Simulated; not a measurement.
**MgO (Fm-3m): Zn_Mg, q = +1**

Wanted: the geometry of Zn_Mg at charge +1 in MgO (Fm-3m), and the states that it brings. We take a cell of 54 host atoms with 1 Mg taken out and 1 Zn put in.

Method: plane-wave PAW DFT, r2SCAN; relaxation and single points of a defect supercell at fixed charge in a uniform background.

### 1. Set-up

The cell holds 54 atoms: 26 Mg, 27 O and 1 Zn. Cell: a = 8.925 Å, b = 8.925 Å, c = 8.925 Å, α = 60.0°, β = 60.0°, γ = 60.0°. It derives from MgO (space group Fm-3m). Nearest the centre at fractional (0.667, 0.667, 0.333): Zn51 at 0.00 Å, O28 at 2.10 Å, O44 at 2.10 Å, O32 at 2.10 Å, O34 at 2.10 Å, O46 at 2.10 Å, O50 at 2.10 Å, Mg9 at 2.98 Å. The cell carries charge +1.

The host's dielectric constants go in as inputs: 3.24 for the electrons alone, 10.37 with the ions, from a response run on this crystal (DFPT, PBEsol) at that run's own cell.

The cell's shortest repeat is 8.9 Å.

Spin is on, and the cell's moment is fixed at 1 μB.

### 2. Geometry, r2SCAN

Each atom starts 0.05 Å or so off its site in a random direction: a symmetric start keeps its symmetry, and would miss off-centre moves and Jahn–Teller distortions. Forces are taken at one point at (¼, ¼, ¼). The cell holds 1 electron fewer than the neutral one, with a uniform background that keeps it neutral on the whole. The electron count is odd, so at least one spin is unpaired; this run locks the moment at 1 μB.

The input, qp1_M1.relax/input.yaml:

```yaml
crystal:
  lattice:
    - [0.0, 6.31124291, 6.31124291]
    - [6.31124291, 0.0, 6.31124291]
    - [6.31124291, 6.31124291, 0.0]
  atoms:
    - { symbol: Mg, position: [0.0, 0.0, 0.0] }
    - { symbol: O, position: [0.16666667, 0.16666667, 0.16666667] }
    - { symbol: Mg, position: [0.0, 0.0, 0.33333333] }
    - { symbol: O, position: [0.16666667, 0.16666667, 0.5] }
    - { symbol: Mg, position: [0.0, 0.0, 0.66666667] }
    - { symbol: O, position: [0.16666667, 0.16666667, 0.83333333] }
    - { symbol: Mg, position: [0.0, 0.33333333, 0.0] }
    - { symbol: O, position: [0.16666667, 0.5, 0.16666667] }
    - { symbol: Mg, position: [0.0, 0.33333333, 0.33333333] }
    - { symbol: O, position: [0.16666667, 0.5, 0.5] }
    - { symbol: Mg, position: [0.0, 0.33333333, 0.66666667] }
    - { symbol: O, position: [0.16666667, 0.5, 0.83333333] }
    - { symbol: Mg, position: [0.0, 0.66666667, 0.0] }
    - { symbol: O, position: [0.16666667, 0.83333333, 0.16666667] }
    - { symbol: Mg, position: [0.0, 0.66666667, 0.33333333] }
    - { symbol: O, position: [0.16666667, 0.83333333, 0.5] }
    - { symbol: Mg, position: [0.0, 0.66666667, 0.66666667] }
    - { symbol: O, position: [0.16666667, 0.83333333, 0.83333333] }
    - { symbol: Mg, position: [0.33333333, 0.0, 0.0] }
    - { symbol: O, position: [0.5, 0.16666667, 0.16666667] }
    - { symbol: Mg, position: [0.33333333, 0.0, 0.33333333] }
    - { symbol: O, position: [0.5, 0.16666667, 0.5] }
    - { symbol: Mg, position: [0.33333333, 0.0, 0.66666667] }
    - { symbol: O, position: [0.5, 0.16666667, 0.83333333] }
    - { symbol: Mg, position: [0.33333333, 0.33333333, 0.0] }
    - { symbol: O, position: [0.5, 0.5, 0.16666667] }
    - { symbol: Mg, position: [0.33333333, 0.33333333, 0.33333333] }
    - { symbol: O, position: [0.5, 0.5, 0.5] }
    - { symbol: Mg, position: [0.33333333, 0.33333333, 0.66666667] }
    - { symbol: O, position: [0.5, 0.5, 0.83333333] }
    - { symbol: Mg, position: [0.33333333, 0.66666667, 0.0] }
    - { symbol: O, position: [0.5, 0.83333333, 0.16666667] }
    - { symbol: Mg, position: [0.33333333, 0.66666667, 0.33333333] }
    - { symbol: O, position: [0.5, 0.83333333, 0.5] }
    - { symbol: Mg, position: [0.33333333, 0.66666667, 0.66666667] }
    - { symbol: O, position: [0.5, 0.83333333, 0.83333333] }
    - { symbol: Mg, position: [0.66666667, 0.0, 0.0] }
    - { symbol: O, position: [0.83333333, 0.16666667, 0.16666667] }
    - { symbol: Mg, position: [0.66666667, 0.0, 0.33333333] }
    - { symbol: O, position: [0.83333333, 0.16666667, 0.5] }
    - { symbol: Mg, position: [0.66666667, 0.0, 0.66666667] }
    - { symbol: O, position: [0.83333333, 0.16666667, 0.83333333] }
    - { symbol: Mg, position: [0.66666667, 0.33333333, 0.0] }
    - { symbol: O, position: [0.83333333, 0.5, 0.16666667] }
    - { symbol: Mg, position: [0.66666667, 0.33333333, 0.33333333] }
    - { symbol: O, position: [0.83333333, 0.5, 0.5] }
    - { symbol: Mg, position: [0.66666667, 0.33333333, 0.66666667] }
    - { symbol: O, position: [0.83333333, 0.5, 0.83333333] }
    - { symbol: Mg, position: [0.66666667, 0.66666667, 0.0] }
    - { symbol: O, position: [0.83333333, 0.83333333, 0.16666667] }
    - { symbol: Zn, position: [0.66666667, 0.66666667, 0.33333333] }
    - { symbol: O, position: [0.83333333, 0.83333333, 0.5] }
    - { symbol: Mg, position: [0.66666667, 0.66666667, 0.66666667] }
    - { symbol: O, position: [0.83333333, 0.83333333, 0.83333333] }
  host:
    repeats: [3, 3, 3]
    atoms:
      - { symbol: Mg, position: [0.0, 0.0, 0.0] }
      - { symbol: O, position: [0.5, 0.5, 0.5] }
total_charge: 1
basis:
  ecutwfc: 500
  xc_grid: 2
hamiltonian:
  xc: r2scan
  pseudopotentials: { kind: paw, paw: { folder: soft_1 } }
kpoints:
  mp_grid: { grid: [1, 1, 1], shift: [0.25, 0.25, 0.25] }
magnetization:
  spin_polarized: true
  initial_magnetization: 1
  spin_locking: { lock_magnetization: hard }
scf:
  occupations: { method: fixed }
  max_iter: 100
output:
  forces: true
  charged_corrections:
    epsilon: 3.24
    static_epsilon: 10.37
    defect_position: [0.666667, 0.666667, 0.333333]
relax:
  f_tol: 0.02
  max_steps: 80
  random_displacement: { amplitude: 0.05, seed: 6688 }
checkpoint:
  write: "../qp1_M1.relax.run"
  compress: false
  write_wavefunctions: true
  write_every: 100000
```

Command:

```sh
$ dft run input.yaml --threads 4 --pin off --max-ram 7536MiB --backend cpu --events-out ev --progress --plain --runs-dir out
```

Numbers of over 12 decimals in the logs are rounded to 6 here.

The program printed:

```text
[... repeated set-up lines and file paths are left out, and long positions are rounded to six places ...]
Warning: This run holds its total moment fixed (magnetization.spin_locking.lock_magnetization: hard) and mixes its density by anderson or broyden (scf.mixing.algorithm, typed or taken by auto). [...]
Engine: dft, x86_64-unknown-linux-gnu
Pseudopotentials: kind: paw
Pseudopotential: Mg, paw, valence charge 10, recommended cutoff 500 eV (meta_gga), soft_1/Mg.paw
Pseudopotential: O, paw, valence charge 6, recommended cutoff 500 eV (meta_gga), soft_1/O.paw
Pseudopotential: Zn, paw, valence charge 12, recommended cutoff 500 eV (meta_gga), soft_1/Zn.paw
Functional definition: r2SCAN
  parameter k0 = 0.174
  parameter k1 = 0.065
  parameter a1 = 4.9479
  exchange = r2scan_x(k0 = k0, k1 = k1, a1 = a1)
  correlation = r2scan_c
Crystal: 54 atoms, lattice volume = 502.776 Å³
Basis set: ecut = 500 eV, 12675 PW (Γ), exchange–correlation on 144×144×144 points (8 copies of the dense FFT grid, shifted against one another)
Bands: 271, of which v1, the nominal top of the filled ones, is band 217 counted from 1 (216 counted from 0)
Symmetry: 1 space group operations
k-points: 1
Non-local potential: Mg, projectors of the file, l = 0: 3, l = 1: 2, l = 2: 1
Non-local potential: O, projectors of the file, l = 0: 2, l = 1: 2, l = 2: 1
Non-local potential: Zn, projectors of the file, l = 0: 2, l = 1: 2, l = 2: 3, l = 3: 1
PAW form: soft (Blöchl's): semilocal exchange-correlation on the pseudo side does not see the compensation charge
PAW frozen core: Mg, regenerated for the run's functional (the file was generated under x = pbe(κ = 0.804, μ = 0.219515), c = pbe(β = 0.066725))
PAW frozen core: O, regenerated for the run's functional (the file was generated under x = pbe(κ = 0.804, μ = 0.219515), c = pbe(β = 0.066725))
PAW frozen core: Zn, regenerated for the run's functional (the file was generated under x = pbe(κ = 0.804, μ = 0.219515), c = pbe(β = 0.066725))
PAW one-centre angular grid: Mg, 302 points (default); XC on 224 Gauss nodes
PAW one-centre angular grid: O, 302 points (default); XC on 160 Gauss nodes
PAW one-centre angular grid: Zn, 590 points (default); XC on 160 Gauss nodes
Initial density: superposition of atomic densities (chi_scale 0.1, normalization cell, long waves kept (reshape's long-wave potential 0.06 eV rms))
Starting moments: Σ|m| = 1 μB on 54 of 54 sites
Initial wavefunctions: pseudopotential atomic-orbital guess
Functional: x = r2scan, c = r2scan; τ floored in thin density (d = 2e-4 eV/Å³)
SCF iter   1: F=—  HF=-68847.326238 eV  |F-HF|=—  |Δ(HF+E_count)|=         —  Δρ=4.62e-2 (↑4.26e-2 ↓4.62e-2)  dr2=2.16e1  dr2_τ=4.67e-1  dr2_m=1.98e-1  M=1.000 μB ∫|m|=1.055 μB  β_m=1.20  ethr=3.10e-3  ⟨swp⟩=5.0  Hψ=1556  notcnv=0  defer=104
preconditioner: auto → Resta (q_TF=auto, 2.661 Å⁻¹)  ε∞=3.2  [insulator: Δε(μ)=0.045 eV  Ē_g=16.926 eV  n_scr=168 (ndim 8)  ℏωp=24.8 eV  f_vac=0.000  ε∞_Penn≈3.2]
spin=Collinear: Resta preconditioning applied to the charge; magnetization (m = ρ↑ − ρ↓) channel mixes plain (no charge-response kernel on spin).
SCF iter   2: F=—  HF=-68852.066842 eV  |F-HF|=—  |Δ(HF+E_count)|=    4.74e0  Δρ=3.03e-2 (↑3.03e-2 ↓2.95e-2)  dr2=1.07e1  dr2_τ=8.87e-2  dr2_m=1.92e-2  M=1.000 μB ∫|m|=1.155 μB  β_m=1.20  ethr=3.10e-3  ⟨swp⟩=3.0  Hψ=1018  notcnv=0  defer=104  κ⁻¹=1.0e0(r=1)
SCF iter   3: F=—  HF=-68855.605579 eV  |F-HF|=—  |Δ(HF+E_count)|=    3.54e0  Δρ=1.59e-2 (↑1.15e-2 ↓1.59e-2)  dr2=2.34e0  dr2_τ=4.05e-2  dr2_m=1.26e-1  M=1.000 μB ∫|m|=1.208 μB  β_m=1.20  ethr=2.47e-3  ⟨swp⟩=2.0  Hψ=970  notcnv=0  defer=100  κ⁻¹=1.4e-1(r=2)
SCF iter   4: F=—  HF=-68856.515632 eV  |F-HF|=—  |Δ(HF+E_count)|=   9.10e-1  Δρ=7.43e-3 (↑7.22e-3 ↓7.43e-3)  dr2=7.20e-1  dr2_τ=1.38e-2  dr2_m=1.76e-2  M=1.000 μB ∫|m|=1.185 μB  β_m=1.20  ethr=5.41e-4  ⟨swp⟩=2.5  Hψ=753  notcnv=0  defer=105  κ⁻¹=9.5e-2(r=3)
SCF iter   5: F=—  HF=-68856.960098 eV  |F-HF|=—  |Δ(HF+E_count)|=   4.44e-1  Δρ=9.92e-3 (↑3.99e-3 ↓9.92e-3)  dr2=5.17e-1  dr2_τ=1.44e-2  dr2_m=1.16e-1  M=1.000 μB ∫|m|=1.193 μB  β_m=1.20  ethr=1.66e-4  ⟨swp⟩=2.0  Hψ=702  notcnv=0  defer=105  κ⁻¹=2.8e-2(r=4)
SCF iter   6: F=—  HF=-68857.023528 eV  |F-HF|=—  |Δ(HF+E_count)|=   6.34e-2  Δρ=5.22e-3 (↑3.02e-3 ↓5.22e-3)  dr2=2.01e-1  dr2_τ=2.88e-3  dr2_m=1.89e-2  M=1.000 μB ∫|m|=1.178 μB  β_m=1.20  ethr=1.19e-4  ⟨swp⟩=2.5  Hψ=603  notcnv=0  defer=105  κ⁻¹=9.1e-3(r=5)
SCF iter   7: F=—  HF=-68857.033854 eV  |F-HF|=—  |Δ(HF+E_count)|=   1.03e-2  Δρ=4.59e-3 (↑2.55e-3 ↓4.59e-3)  dr2=1.35e-1  dr2_τ=2.66e-3  dr2_m=1.63e-2  M=1.000 μB ∫|m|=1.180 μB  β_m=1.20  ethr=4.63e-5  ⟨swp⟩=2.0  Hψ=523  notcnv=0  defer=105  κ⁻¹=4.9e-3(r=6)
SCF iter   8: F=—  HF=-68857.062876 eV  |F-HF|=—  |Δ(HF+E_count)|=   2.90e-2  Δρ=2.92e-3 (↑1.56e-3 ↓2.92e-3)  dr2=5.50e-2  dr2_τ=1.02e-3  dr2_m=6.83e-3  M=1.000 μB ∫|m|=1.167 μB  β_m=1.20  ethr=3.13e-5  ⟨swp⟩=2.0  Hψ=710  notcnv=0  defer=105  κ⁻¹=1.4e-3(r=7)
SCF iter   9: F=—  HF=-68857.070056 eV  |F-HF|=—  |Δ(HF+E_count)|=   7.18e-3  Δρ=2.24e-3 (↑1.06e-3 ↓2.24e-3)  dr2=2.79e-2  dr2_τ=5.55e-4  dr2_m=5.07e-3  M=1.000 μB ∫|m|=1.169 μB  β_m=1.20  ethr=1.27e-5  ⟨swp⟩=2.5  Hψ=603  notcnv=0  defer=105  κ⁻¹=1.2e-3(r=8)
SCF iter  10: F=—  HF=-68857.075442 eV  |F-HF|=—  |Δ(HF+E_count)|=   5.39e-3  Δρ=1.95e-3 (↑5.35e-4 ↓1.95e-3)  dr2=2.14e-2  dr2_τ=3.83e-4  dr2_m=4.01e-3  M=1.000 μB ∫|m|=1.166 μB  β_m=1.20  ethr=6.45e-6  ⟨swp⟩=2.5  Hψ=644  notcnv=0  defer=105  κ⁻¹=5.9e-4(r=8)
SCF iter  11: F=—  HF=-68857.075360 eV  |F-HF|=—  |Δ(HF+E_count)|=   8.25e-5  Δρ=1.48e-3 (↑5.38e-4 ↓1.48e-3)  dr2=1.24e-2  dr2_τ=2.38e-4  dr2_m=2.31e-3  M=1.000 μB ∫|m|=1.166 μB  β_m=1.20  ethr=4.94e-6  ⟨swp⟩=1.5  Hψ=447  notcnv=0  defer=102  κ⁻¹=3.7e-4(r=8)
SCF iter  12: F=—  HF=-68857.077209 eV  |F-HF|=—  |Δ(HF+E_count)|=   1.85e-3  Δρ=9.19e-4 (↑2.56e-4 ↓9.19e-4)  dr2=4.74e-3  dr2_τ=1.10e-4  dr2_m=1.01e-3  M=1.000 μB ∫|m|=1.164 μB  β_m=1.20  ethr=2.85e-6  ⟨swp⟩=2.0  Hψ=605  notcnv=0  defer=105  κ⁻¹=6.2e-5(r=8)
SCF iter  13: F=—  HF=-68857.078105 eV  |F-HF|=—  |Δ(HF+E_count)|=   8.97e-4  Δρ=3.31e-4 (↑1.48e-4 ↓3.31e-4)  dr2=6.96e-4  dr2_τ=1.40e-5  dr2_m=1.15e-4  M=1.000 μB ∫|m|=1.163 μB  β_m=1.20  ethr=1.09e-6  ⟨swp⟩=1.5  Hψ=612  notcnv=0  defer=97  κ⁻¹=8.4e-5(r=8)
SCF iter  14: F=—  HF=-68857.078376 eV  |F-HF|=—  |Δ(HF+E_count)|=   2.71e-4  Δρ=1.40e-4 (↑9.07e-5 ↓1.40e-4)  dr2=1.08e-4  dr2_τ=3.17e-6  dr2_m=1.23e-5  M=1.000 μB ∫|m|=1.163 μB  β_m=1.20  ethr=1.61e-7  ⟨swp⟩=2.0  Hψ=601  notcnv=0  defer=102  κ⁻¹=1.5e-4(r=8)
[...]
SCF iter   6: F=—  HF=-68857.907373 eV  |F-HF|=—  |Δ(HF+E_count)|=   5.23e-6  Δρ=2.36e-5 (↑1.34e-5 ↓2.36e-5)  dr2=5.30e-6  dr2_τ=8.48e-8  dr2_m=3.52e-7  M=1.000 μB ∫|m|=1.183 μB  β_m=1.20  ethr=4.29e-9  ⟨swp⟩=2.0  Hψ=816  notcnv=0  defer=96  κ⁻¹=5.3e-4(r=5)
SCF iter   7: F=—  HF=-68857.907373 eV  |F-HF|=—  |Δ(HF+E_count)|=   7.57e-7  Δρ=2.20e-5 (↑7.25e-6 ↓2.20e-5)  dr2=2.53e-6  dr2_τ=8.64e-8  dr2_m=6.01e-7  M=1.000 μB ∫|m|=1.183 μB  β_m=1.20  ethr=1.22e-9  ⟨swp⟩=2.0  Hψ=669  notcnv=0  defer=96  κ⁻¹=2.5e-4(r=6)
SCF iter   8: F=—  HF=-68857.907374 eV  |F-HF|=—  |Δ(HF+E_count)|=   1.39e-7  Δρ=8.66e-6 (↑5.37e-6 ↓8.66e-6)  dr2=6.04e-7  dr2_τ=9.33e-9  dr2_m=4.17e-8  M=1.000 μB ∫|m|=1.183 μB  β_m=1.20  ethr=5.83e-10  ⟨swp⟩=2.0  Hψ=646  notcnv=0  defer=96  κ⁻¹=2.5e-5(r=7)
SCF iter   9: F=—  HF=-68857.907374 eV  |F-HF|=—  |Δ(HF+E_count)|=   9.80e-8  Δρ=3.54e-6 (↑2.83e-6 ↓3.54e-6)  dr2=9.08e-8  dr2_τ=2.59e-9  dr2_m=1.02e-8  M=1.000 μB ∫|m|=1.183 μB  β_m=1.20  ethr=2.31e-11  ⟨swp⟩=2.0  Hψ=1620  notcnv=0  κ⁻¹=1.3e-5(r=8)
SCF iter  10: F=—  HF=-68857.907374 eV  |F-HF|=—  |Δ(HF+E_count)|=   3.04e-8  Δρ=1.56e-6 (↑1.29e-6 ↓1.56e-6)  dr2=2.37e-8  dr2_τ=5.01e-10  dr2_m=6.61e-10  M=1.000 μB ∫|m|=1.183 μB  β_m=1.20  ethr=2.10e-11  ⟨swp⟩=3.0  Hψ=1208  notcnv=0  κ⁻¹=7.2e-5(r=8)
SCF iter  11: F=—  HF=-68857.907374 eV  |F-HF|=—  |Δ(HF+E_count)|=   7.79e-9  Δρ=1.09e-6 (↑6.64e-7 ↓1.09e-6)  dr2=7.76e-9  dr2_τ=2.40e-10  dr2_m=1.18e-9  M=1.000 μB ∫|m|=1.183 μB  β_m=1.20  ethr=5.47e-12  ⟨swp⟩=2.5  Hψ=1088  notcnv=0  κ⁻¹=1.0e-4(r=8)
SCF iter  12: F=-68857.907374 eV  HF=-68857.907374 eV  |F-HF|=1.00e-9  |Δ(HF+E_count)|=   2.76e-9  Δρ=5.90e-7 (↑4.21e-7 ↓5.90e-7)  dr2=3.16e-9  dr2_τ=5.60e-11  dr2_m=1.20e-10  M=1.000 μB ∫|m|=1.183 μB  ethr=1.79e-12  ⟨swp⟩=2.0  Hψ=983  notcnv=0
SCF 7 converged in 12 iterations: F = -68857.907374 eV  dr2 = 3.16e-9
relax step   7: F+E_penalty+E_count = -68857.90737365 eV  Δ(F+E_penalty+E_count) = -4.647e-4 eV  max|allowed force component| = 1.044e-2 eV/Å  Δτ_max = 0.0032 Å  (12 SCF iters, accepted)
NSCF: frozen V_eff on 1 k-points
the band table was solved once a step of the walk had ended and its energy, with any forces and stress, was formed, with the checks that follow a solve (2275 applications of the Hamiltonian). They found nothing against the state; [...]
iter 1 solved again at ethr=1.00e-12 eV; its pass at ethr=3.10e-3 eV (dr2=3.21e-9 eV) is discarded
SCF iter   1: F=—  HF=-68857.907374 eV  |F-HF|=—  |Δ(HF+E_count)|=         —  Δρ=5.90e-7 (↑4.21e-7 ↓5.90e-7)  dr2=3.16e-9  dr2_τ=5.59e-11  dr2_m=1.22e-10  M=1.000 μB ∫|m|=1.183 μB  β_m=1.20  ethr=1.00e-12  ⟨swp⟩=2.5  Hψ=1964  notcnv=0
SCF iter   2: F=-68857.907374 eV  HF=-68857.907374 eV  |F-HF|=9.60e-10  |Δ(HF+E_count)|=  8.59e-10  Δρ=3.47e-7 (↑3.47e-7 ↓3.31e-7)  dr2=1.38e-9  dr2_τ=2.47e-11  dr2_m=1.00e-11  M=1.000 μB ∫|m|=1.183 μB  ethr=1.00e-12  ⟨swp⟩=2.0  Hψ=977  notcnv=0
SCF 8 converged in 2 iterations: F = -68857.907374 eV  dr2 = 1.38e-9
NSCF: frozen V_eff on 1 k-points
the band table was solved once a step of the walk had ended and its energy, with any forces and stress, was formed, with the checks that follow a solve (1588 applications of the Hamiltonian). They found nothing against the state; [...]
SCF converged after 2 iterations
Stability not checked: this state was not tested for a lower state beside it, because the mixer in use, unlike msr1, does not test its closes by its own steps (another_mixer; see scf.mixing.algorithm and scf.lower_state_search)
Magnetization: 1.0000 μB (217.0000 up, 216.0000 down)
Absolute magnetization: 1.1822 μB (∫|ρ↑−ρ↓|, with the PAW one-centre terms)
Spin contamination: 0.0026 ħ² per cell (⟨S²⟩ above its minimum at these occupations)
Per-site moments (μB) at R_I (Å): [(0.00063428, 0.858501), (0.014469, 0.861424), (-0.000165038, 0.867780), [... 51 left out ...]
Free energy (F): -68857.907374 eV
Harris-Foulkes:  -68857.907374 eV  (|F-HF|=9.60e-10)
Internal energy: -68857.907374 eV  (E = F + TS)
E sigma→0 (E₀):  -68857.907374 eV
Fermi energy:    7.764073 (↑ 7.692063, ↓ 7.764073) eV
--- Per-component energies (eV) ---
  E_band       = -8060.162418
  E_kinetic    = 6659.474743
  E_local      = -45967.213267  (includes V_loc(G=0)·N_el)
  E_nonlocal   = 7292.866899
  E_hartree    = 15354.470987
  E_xc         = -2696.948662
  E_vxc        = -3835.560489  (∫ρ·V_xc dr)
  E_paw        = -14280.448831  (= ΣΔE_a)
  E_vpaw       = -3163.018290  (= ΣTr[D̂ρ^β])
  E_aug_tail   = 0.007784  (compensation charges beyond the density's cutoff)
  E_vtau       = 244.337386  (kinetic-family band-sum trace: ∫τ·v_τ [+ j·A + Jᵃ·Aᵃ] dr)
  E_ewald      = -35218.390591
  E_core_change = -1.726437  (= ΣΔE_core)
  E_smearing   = -0.000000  (= −TS)
  E_closure    = -0.000000  (closes the sum)
  E_deformation_potential = 18.322658  (in the stress; not in F)
  Σ components = -68857.907374   (vs F -68857.907374, Δ=0.00e0)
--- Forces (eV/Å), atoms counted from 1 ---
  atom   1  Mg     0.00978097    -0.00587110     0.00248827
  atom   2  O      0.00050383    -0.00089408     0.00002620
  [... 25 atoms left out ...]
  atom  28  O     -0.00239406     0.00686534     0.00478293
  [... 3 atoms left out ...]
  atom  32  O      0.00208449     0.00345139    -0.00164034
  [... 1 atom left out ...]
  atom  34  O      0.00574294    -0.00100385     0.00236537
  atom  35  Mg    -0.00286000     0.00217313     0.00054401
  [... 8 atoms left out ...]
  atom  44  O     -0.00359832    -0.00654008     0.00268704
  [... 1 atom left out ...]
  atom  46  O      0.00288444     0.00048808    -0.00477076
  atom  47  Mg    -0.00030546     0.00284334    -0.00402577
  [... 2 atoms left out ...]
  atom  50  O      0.00028405     0.00398484    -0.00395061
  atom  51  Zn    -0.00065395    -0.00147769     0.00204874
  [... 1 atom left out ...]
  atom  53  Mg    -0.00041667    -0.00207922     0.00012519
  [... 1 atom left out ...]
  max |Σ_I F_I| component: 2.10e-2 eV/Å
--- Charged-cell corrections in eV (Makov–Payne, q = +1.000 e, ε = 10.370) ---
  F (periodic)     = -68857.907374  (uncorrected; the corrections below are reported, never added to it)
  E_corr1          = +0.252188  (monopole, q²α_M/2εL)
  F Makov-Payne    = -68857.655186  (F + E_corr1; no measured alignment; for a localised charge, not one spread in a band: unchecked)
  no potential alignment in this run, which stands beside a crystal: run the host's input off dft write-host-input, and read the two finished runs by dft place-levels (neither reads a slab, a wire or a sheet, whose cell leaves a vacuum)
--- Band table (eV) ---
  k-point 0 ↑: bands = ["-67.1918", "-67.1897", "-67.1828", "-67.1795", [... 263 left out ...] "21.2449", "21.2594", "21.4427", "21.4895"]
  k-point 0 ↓: bands = ["-67.1916", "-67.1895", "-67.1826", "-67.1793", [... 263 left out ...] "21.2691", "21.2836", "21.4548", "21.5089"]
--- Relaxed structure (7 steps of the walk, 7 accepted, 0 SCFs on fresh bases) ---
  F+E_penalty+E_count = -68857.90737365 eV   max|allowed force component| = 1.044e-2 eV/Å
  atoms:
    - { symbol: Mg, position: [0.001650, 0.002263, -0.001644] }
    - { symbol: O, position: [0.168126, 0.165747, 0.165838] }
    [... 25 atoms left out ...]
    - { symbol: O, position: [0.502665, 0.503192, 0.497101] }
    [... 3 atoms left out ...]
    - { symbol: O, position: [0.502207, 0.831910, 0.168119] }
    [... 1 atom left out ...]
    - { symbol: O, position: [0.497151, 0.836879, 0.502993] }
    - { symbol: Mg, position: [0.331919, 0.669400, 0.667722] }
    [... 8 atoms left out ...]
    - { symbol: O, position: [0.835543, 0.497810, 0.163658] }
    [... 1 atom left out ...]
    - { symbol: O, position: [0.830554, 0.502984, 0.498276] }
    - { symbol: Mg, position: [0.666549, 0.333161, 0.667552] }
    [... 2 atoms left out ...]
    - { symbol: O, position: [0.829840, 0.831785, 0.169386] }
    - { symbol: Zn, position: [0.666335, 0.667393, 0.333268] }
    [... 1 atom left out ...]
    - { symbol: Mg, position: [0.664332, 0.669089, 0.667823] }
    [... 1 atom left out ...]
```

It took 5 min on 4 threads of Intel Xeon Platinum 8259CL at 2.50GHz (Skylake/Cascade Lake), shared host; peak memory 2.5 GiB.

The steps of the relaxation:

```tsv
step	energy less that of the first step (eV)	largest force component (eV/Å)
1	0.0000	1.0513
2	-0.5556	0.6295
3	-0.8150	0.0823
4	-0.8228	0.1030
5	-0.8262	0.0821
6	-0.8284	0.0333
7	-0.8289	0.0104
```

The atoms that moved most (Å, from the sites as typed, ahead of the random displacement, the mean shift of all atoms taken out):

```tsv
atom	dx	dy	dz	length
O44	-0.037	-0.003	-0.003	0.037
O34	0.037	0.003	0.002	0.037
O50	0.003	-0.002	-0.034	0.035
O28	-0.002	0.001	0.034	0.034
O46	0.004	-0.026	-0.001	0.026
O32	-0.004	0.026	0.002	0.026
Mg29	0.000	-0.002	-0.022	0.022
Mg1	0.000	0.003	0.022	0.022
```

The largest force component ends at 0.0104 eV/Å, within the tolerance of 0.02 eV/Å. The energy fell by 0.83 eV, counted from the randomly displaced start.

Neighbours of Zn51 at the end:

```tsv
atom	distance (Å)
O28	2.069
O50	2.069
O46	2.078
O32	2.078
O44	2.141
O34	2.141
Mg47	2.983
Mg49	2.984
Mg37	2.984
Mg39	2.985
Mg45	2.985
Mg53	2.985
Mg21	2.985
Mg13	2.985
Mg35	2.985
Mg9	2.985
```

(Continued in part 2 of 2.)

[Logs are printed without paths, hosts, clocks, repeated set-up lines and the standing remarks that a program may print on its own settings, such as how far it seeks lower states.]

[Hosts, paths, dates, database ids (printed as entryN), source tags and the programs' standing remarks are cut or masked in the printed files.]

[A defect's name tells the site on which it was built; relaxed atoms can leave that site.]

[For some hosts the program warned that the k-mesh of the response run may be too coarse for force constants and the static dielectric constant; such warnings are not shown here.]
